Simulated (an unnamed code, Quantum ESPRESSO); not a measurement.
**ZrO2 (P4_2/nmc): modes at Γ and the response to a field**

Wanted: the vibrations of ZrO2 (P4_2/nmc) at Γ, by two programs.

Main program and level: Quantum ESPRESSO 7.5; DFT LDA, scalar-relativistic, plane waves, GBRV ultrasoft pseudopotentials.

## 1. The structure

The structure is tetragonal, space group P4_2/nmc (No. 137). Conventional cell: a = 3.596 Å, b = 3.596 Å, c = 5.177 Å, α = 90.00°, β = 90.00°, γ = 90.00°. Nearest to Zr lie 8 O at 2.08 to 2.37 Å. Nearest to O lie 4 Zr at 2.08 to 2.37 Å. Farther neighbours and most contacts between anions are not listed.

Coordinates:

```
Zr O
1.0
     3.59610    0.00000    0.00000
     0.00000    3.59610    0.00000
     0.00000    0.00000    5.17700
Zr O
2 4
Cartesian
  0.0000 0.0000 0.0000
  1.7980 1.7980 2.5885
  0.0000 1.7980 1.0509
  0.0000 1.7980 3.6394
  1.7980 0.0000 1.5376
  1.7980 0.0000 4.1261
```

## 2. A first look

A cheap run with smearing and empty bands tells whether the crystal has a gap, which decides between fixed occupations and smearing later on.

File probe.in:

```
 &control
    calculation='scf',
    prefix='x',
    outdir='./tmp',
    pseudo_dir='./pseudo',
    tprnfor=.true.,
    tstress=.true.,
    verbosity='high',
 /
 &system
    ibrav=6,
    celldm(1)=6.79564412,
    celldm(3)=1.43961514,
    nat=6,
    ntyp=2,
    ecutwfc=45.0,
    ecutrho=270.0,
    occupations='smearing',
    smearing='gaussian',
    degauss=0.01,
 /
 &electrons
    conv_thr=1.0d-07,
    mixing_beta=0.7,
    electron_maxstep=100,
 /
ATOMIC_SPECIES
 Zr     91.2240  Zr.upf
 O      15.9990  O.upf
ATOMIC_POSITIONS crystal
 Zr     0.000000000   0.000000000   0.000000000
 Zr     0.500000000   0.500000000   0.500000000
 O      0.000000000   0.500000000   0.203000000
 O      0.000000000   0.500000000   0.703000000
 O      0.500000000   0.000000000   0.297000000
 O      0.500000000   0.000000000   0.797000000
K_POINTS automatic
 6 6 4 0 0 0
```

Run with:

```sh
> OMP_NUM_THREADS=1 mpirun -n 4 pw.x -nk 4 -in probe.in > probe.out
```

Output:

```text
[banners, grids, parts of the stress and lines that vanish by symmetry left out]
Program PWSCF v.7.5
     bravais-lattice index     =            6
     lattice parameter (alat)  =       6.7956  a.u.
[...]
kinetic-energy cutoff     =      45.0000  Ry
     charge density cutoff     =     270.0000  Ry
     scf convergence threshold =      1.0E-07
[...]
Exchange-correlation= SLA  PZ   NOGX NOGC
                           (   1   1   0   0   0   0   0)
[...]
16 Sym. Ops., with inversion, found ( 8 have fractional translation)
[...]
(     0          1          0      )
                  (     0          0          1      )
[...]
(  0.0000000  1.0000000  0.0000000 )
                  (  0.0000000  0.0000000  1.0000000 )
[...]
(     0         -1          0      )
[...]
number of k points=    30  Gaussian smearing, width (Ry)=  0.0100
[...]
End of self-consistent calculation
[...]
the Fermi energy is    13.5118 ev
!    total energy              =    -328.72171013 Ry
[...]
convergence has been achieved in  11 iterations
[...]
atom    1 type  1   force =     0.00000000    0.00000000   -0.00000000
     atom    2 type  1   force =     0.00000000    0.00000000   -0.00000000
     atom    3 type  2   force =     0.00000000    0.00000000   -0.00276777
     atom    4 type  2   force =     0.00000000    0.00000000   -0.00276777
     atom    5 type  2   force =     0.00000000    0.00000000    0.00276777
     atom    6 type  2   force =     0.00000000    0.00000000    0.00276777
[...]
Total force =     0.005536     Total SCF correction =     0.000025
[...]
total   stress  (Ry/bohr**3)                   (kbar)     P=      -72.77
[...]
XML data file, charge density, pseudopotentials, collected wavefunctions

   JOB DONE.
```

Run time: 13 s. Hardware: 4 MPI ranks of Arm Neoverse V1, shared host.

Numbers from this step:

| Property | Result |
| --- | --- |
| volume per atom | 11.16 Å³ |
| pressure | -7.276 GPa |
| gap on the k-mesh | 3.927 eV |

A gap of 3.9 eV opens on this mesh, so the crystal is taken as an insulator; the start stands at -7.3 GPa.

## 3. Relaxing the cell and atoms

The relaxation runs at a cutoff a fifth above that of the response, since stress converges more slowly with the basis than frequencies do. Forces and stress are brought to rest with tight thresholds.

File relax.in:

```
 &control
    calculation='vc-relax',
    prefix='x',
    outdir='./tmp',
    pseudo_dir='./pseudo',
    tprnfor=.true.,
    tstress=.true.,
    forc_conv_thr=2.0d-05,
    etot_conv_thr=1.0d-07,
    nstep=40,
 /
 &system
    ibrav=6,
    celldm(1)=6.79564412,
    celldm(3)=1.43961514,
    nat=6,
    ntyp=2,
    ecutwfc=54,
    ecutrho=324.0,
    occupations='fixed',
    nbnd=26,
 /
 &electrons
    conv_thr=1.0d-11,
    mixing_beta=0.7,
    electron_maxstep=100,
 /
 &ions
 /
 &cell
    press_conv_thr=0.2,
 /
ATOMIC_SPECIES
 Zr     91.2240  Zr.upf
 O      15.9990  O.upf
ATOMIC_POSITIONS crystal
 Zr     0.000000000   0.000000000   0.000000000
 Zr     0.500000000   0.500000000   0.500000000
 O      0.000000000   0.500000000   0.203000000
 O      0.000000000   0.500000000   0.703000000
 O      0.500000000   0.000000000   0.297000000
 O      0.500000000   0.000000000   0.797000000
K_POINTS automatic
 6 6 4 0 0 0
```

Run with:

```sh
> OMP_NUM_THREADS=1 mpirun -n 4 pw.x -nk 4 -in relax.in > relax.out
```

Output:

```text
[banners, grids, parts of the stress and lines that vanish by symmetry left out]
[banner, memory and clock lines left out]
Program PWSCF v.7.5

[...]
kinetic-energy cutoff     =      54.0000  Ry
     charge density cutoff     =     324.0000  Ry
     scf convergence threshold =      1.0E-11
[...]
energy convergence thresh.=      1.0E-07
     force convergence thresh. =      2.0E-05
     press convergence thresh. =      2.0E-01
     Exchange-correlation= SLA  PZ   NOGX NOGC
                           (   1   1   0   0   0   0   0)
[...]
16 Sym. Ops., with inversion, found ( 8 have fractional translation)
[...]
number of k points=    30
[...]
End of self-consistent calculation
[...]
highest occupied, lowest unoccupied level (ev):    11.0370   14.9647
!    total energy              =    -328.72372659 Ry
[...]
convergence has been achieved in  14 iterations
[...]
atom    1 type  1   force =     0.00000000    0.00000000    0.00000000
     atom    2 type  1   force =     0.00000000    0.00000000    0.00000000
     atom    3 type  2   force =     0.00000000    0.00000000   -0.00277009
     atom    4 type  2   force =     0.00000000    0.00000000   -0.00277009
     atom    5 type  2   force =     0.00000000    0.00000000    0.00277009
     atom    6 type  2   force =     0.00000000    0.00000000    0.00277009
     Total force =     0.005540     Total SCF correction =     0.000001
[...]
total   stress  (Ry/bohr**3)                   (kbar)     P=      -73.77
[...]
number of bfgs steps    =   0
[...]
CELL_PARAMETERS (alat=  6.79564412)
[...]
ATOMIC_POSITIONS (crystal)
Zr               0.0000000000        0.0000000000        0.0000000000
Zr               0.5000000000        0.5000000000        0.5000000000
O                0.0000000000        0.5000000000        0.2027168497
O                0.0000000000        0.5000000000        0.7027168497
[...]
New effective cutoffs (rho, wfc):  332.57   55.43
[...]
End of self-consistent calculation
[...]
highest occupied, lowest unoccupied level (ev):    11.6465   15.6993
!    total energy              =    -328.72677232 Ry
[...]
convergence has been achieved in  11 iterations
[...]
atom    1 type  1   force =     0.00000000    0.00000000    0.00000000
     atom    2 type  1   force =     0.00000000    0.00000000    0.00000000
     atom    3 type  2   force =     0.00000000    0.00000000    0.00459909
     atom    4 type  2   force =     0.00000000    0.00000000    0.00459909
     atom    5 type  2   force =     0.00000000    0.00000000   -0.00459909
     atom    6 type  2   force =     0.00000000    0.00000000   -0.00459909
     Total force =     0.009198     Total SCF correction =     0.000000
[...]
total   stress  (Ry/bohr**3)                   (kbar)     P=       22.88
[...]
number of bfgs steps    =   1
[...]
CELL_PARAMETERS (alat=  6.79564412)
[...]
ATOMIC_POSITIONS (crystal)
[...]
New effective cutoffs (rho, wfc):  330.50   55.09
[...]
End of self-consistent calculation
[...]
highest occupied, lowest unoccupied level (ev):    11.5076   15.5278
!    total energy              =    -328.72710763 Ry
[...]
convergence has been achieved in   8 iterations
[...]
atom    1 type  1   force =     0.00000000    0.00000000   -0.00000000
     atom    2 type  1   force =     0.00000000    0.00000000    0.00000000
[...]
total   stress  (Ry/bohr**3)                   (kbar)     P=       -0.93
[...]
number of bfgs steps    =   5
[...]
highest occupied, lowest unoccupied level (ev):    11.5606   15.5674
!    total energy              =    -328.72728348 Ry
[...]
convergence has been achieved in   9 iterations
[...]
Total force =     0.002272     Total SCF correction =     0.000002
[...]
total   stress  (Ry/bohr**3)                   (kbar)     P=       -0.54
[...]
number of bfgs steps    =   6
[...]
highest occupied, lowest unoccupied level (ev):    11.6054   15.5915
!    total energy              =    -328.72732552 Ry
[...]
convergence has been achieved in  10 iterations
[...]
Total force =     0.000554     Total SCF correction =     0.000000
[...]
total   stress  (Ry/bohr**3)                   (kbar)     P=        0.03
[...]
number of bfgs steps    =   7
[...]
New effective cutoffs (rho, wfc):  331.88   55.34
[...]
highest occupied, lowest unoccupied level (ev):    11.6185   15.5974
!    total energy              =    -328.72733175 Ry
[...]
convergence has been achieved in   9 iterations
[...]
Total force =     0.000029     Total SCF correction =     0.000001
[...]
total   stress  (Ry/bohr**3)                   (kbar)     P=        0.03
[...]
number of bfgs steps    =   8
[...]
CELL_PARAMETERS (alat=  6.79564412)
[...]
ATOMIC_POSITIONS (crystal)
[...]
New effective cutoffs (rho, wfc):  331.88   55.34
[...]
End of self-consistent calculation
[...]
highest occupied, lowest unoccupied level (ev):    11.6189   15.5975
!    total energy              =    -328.72733176 Ry
[...]
convergence has been achieved in   9 iterations
[...]
atom    5 type  2   force =     0.00000000    0.00000000   -0.00000133
     atom    6 type  2   force =     0.00000000    0.00000000   -0.00000133
     Total force =     0.000003     Total SCF correction =     0.000000
[...]
total   stress  (Ry/bohr**3)                   (kbar)     P=        0.00
[...]
bfgs converged in  10 scf cycles and   9 bfgs steps
[...]
End of BFGS Geometry Optimization
     Final enthalpy           =    -328.7273317551 Ry
     File ./tmp/x.bfgs deleted, as requested
[...]
CELL_PARAMETERS (alat=  6.79564412)
[...]
ATOMIC_POSITIONS (crystal)
[...]
O                0.5000000000        0.0000000000        0.2927348145
O                0.5000000000        0.0000000000        0.7927348145
[...]
Final scf calculation at the relaxed structure.
[...]
kinetic-energy cutoff     =      54.0000  Ry
     charge density cutoff     =     324.0000  Ry
     scf convergence threshold =      1.0E-13
[...]
press convergence thresh. =      2.0E-01
     Exchange-correlation= SLA  PZ   NOGX NOGC
                           (   1   1   0   0   0   0   0)
[...]
16 Sym. Ops., with inversion, found ( 8 have fractional translation)
[...]
number of k points=    30
[...]
End of self-consistent calculation
[...]
highest occupied, lowest unoccupied level (ev):    11.6191   15.5976
!    total energy              =    -328.72709997 Ry
[...]
convergence has been achieved in  19 iterations
[...]
atom    1 type  1   force =     0.00000000    0.00000000    0.00000000
     atom    2 type  1   force =     0.00000000    0.00000000    0.00000000
     atom    3 type  2   force =     0.00000000    0.00000000    0.00000208
     atom    4 type  2   force =     0.00000000    0.00000000    0.00000208
     atom    5 type  2   force =     0.00000000    0.00000000   -0.00000208
     atom    6 type  2   force =     0.00000000    0.00000000   -0.00000208
     Total force =     0.000004     Total SCF correction =     0.000000
[...]
total   stress  (Ry/bohr**3)                   (kbar)     P=       -0.24
[...]
XML data file, charge density, pseudopotentials, collected wavefunctions
```

Elapsed: 2.4 min, on 4 MPI ranks.

Step by step:

```csv
step,energy less that of the first step (eV),largest force (eV/Å),pressure (GPa),volume (Å³)
1,0.0000,0.0712,-7.38,66.95
2,-0.0414,0.1182,2.29,64.46
3,-0.0460,0.0667,-0.14,65.02
4,-0.0464,0.0620,-0.13,65.00
5,-0.0469,0.0549,-0.12,64.97
6,-0.0476,0.0445,-0.09,64.92
7,-0.0484,0.0292,-0.05,64.85
8,-0.0490,0.0071,0.00,64.75
9,-0.0491,0.0004,0.00,64.73
10,-0.0491,0.0000,0.00,64.73
11,-0.0459,0.0001,-0.02,64.73
```

```csv
"conventional cell, symmetrised",before,after,change
a (Å),3.596,3.558,-1.0 %
b (Å),3.596,3.558,-1.0 %
c (Å),5.177,5.112,-1.3 %
volume (Å³/atom),11.16,10.79,-3.3 %
```

The atoms that moved most (Å, as changes of fractional coordinates times the final cell):

```csv
atom,dx,dy,dz,length
O4,0.000,0.000,0.022,0.022
O6,0.000,0.000,-0.022,0.022
O3,0.000,0.000,0.022,0.022
O5,0.000,0.000,-0.022,0.022
```

The relaxed structure:

```xyz
6
Lattice="3.5584 0.0000 0.0000 0.0000 3.5584 0.0000 0.0000 0.0000 5.1117" Properties=species:S:1:pos:R:3 pbc="T T T"
Zr    0.0000    0.0000    0.0000
Zr    1.7792    1.7792    2.5558
O     0.0000    1.7792    1.0595
O     0.0000    1.7792    3.6153
O     1.7792    0.0000    1.4964
O     1.7792    0.0000    4.0522
```

The last row of the table of steps is pw.x's closing run on a basis chosen anew for the final cell, so its energy can jump.

This step gave:

```
volume per atom   : 10.79 Å³
pressure          : -0.02367 GPa
gap on the k-mesh : 3.979 eV
```

The volume changes by -3.3 % from the cell with which this run began.

## 4. Ground state

Perturbation theory inherits every error of the wavefunctions, so the threshold is set near the limit of the arithmetic. With a gap, occupations are fixed, which also allows the response to an electric field.

File scf.in:

```
 &control
    calculation='scf',
    prefix='x',
    outdir='./tmp',
    pseudo_dir='./pseudo',
    tprnfor=.true.,
    tstress=.true.,
 /
 &system
    ibrav=6,
    celldm(1)=6.72443948,
    celldm(3)=1.43649709,
    nat=6,
    ntyp=2,
    ecutwfc=45.0,
    ecutrho=270.0,
    occupations='fixed',
    nbnd=26,
 /
 &electrons
    conv_thr=1.0d-12,
    mixing_beta=0.7,
    electron_maxstep=100,
 /
ATOMIC_SPECIES
 Zr     91.2240  Zr.upf
 O      15.9990  O.upf
ATOMIC_POSITIONS crystal
 Zr     0.000000000   0.000000000   0.000000000
 Zr     0.500000000   0.500000000   0.500000000
 O      0.000000000   0.500000000   0.207265185
 O      0.000000000   0.500000000   0.707265186
 O      0.500000000   0.000000000   0.292734815
 O      0.500000000   0.000000000   0.792734814
K_POINTS automatic
 8 8 4 0 0 0
```

Run with:

```sh
> OMP_NUM_THREADS=1 mpirun -n 4 pw.x -nk 4 -in scf.in > scf.out
```

Output:

```text
[banners, grids, parts of the stress and lines that vanish by symmetry left out]
[banner, memory and clock lines left out]
Program PWSCF v.7.5

[...]
kinetic-energy cutoff     =      45.0000  Ry
     charge density cutoff     =     270.0000  Ry
     scf convergence threshold =      1.0E-12
[...]
Exchange-correlation= SLA  PZ   NOGX NOGC
                           (   1   1   0   0   0   0   0)
[...]
16 Sym. Ops., with inversion, found ( 8 have fractional translation)
[...]
number of k points=    45
[...]
End of self-consistent calculation
[...]
highest occupied, lowest unoccupied level (ev):    11.6200   15.5984
!    total energy              =    -328.72503473 Ry
[...]
convergence has been achieved in  18 iterations
[...]
atom    1 type  1   force =     0.00000000    0.00000000    0.00000000
     atom    2 type  1   force =     0.00000000    0.00000000   -0.00000000
     atom    3 type  2   force =     0.00000000    0.00000000    0.00001983
     atom    4 type  2   force =     0.00000000    0.00000000    0.00001983
     atom    5 type  2   force =     0.00000000    0.00000000   -0.00001983
     atom    6 type  2   force =     0.00000000    0.00000000   -0.00001983
     Total force =     0.000040     Total SCF correction =     0.000000
[...]
total   stress  (Ry/bohr**3)                   (kbar)     P=        1.12
[...]
XML data file, charge density, pseudopotentials, collected wavefunctions
```

Elapsed: 26 s, on 4 MPI ranks; 1.7 min of CPU time.

Read from the output:

```
pressure          : 0.1117 GPa
gap on the k-mesh : 3.978 eV
```

The cell stands at 0.11 GPa, close enough for phonons.

[end of part 1 of 4]

[Host names and launcher messages were left out of these logs when they were recorded.]

[Logs are printed without paths, hosts, clocks, repeated set-up lines and the standing remarks that a program may print on its own settings, such as how far it seeks lower states.]

[Hosts, paths, dates, database ids (printed as entryN), source tags and the programs' standing remarks are cut or masked in the printed files.]
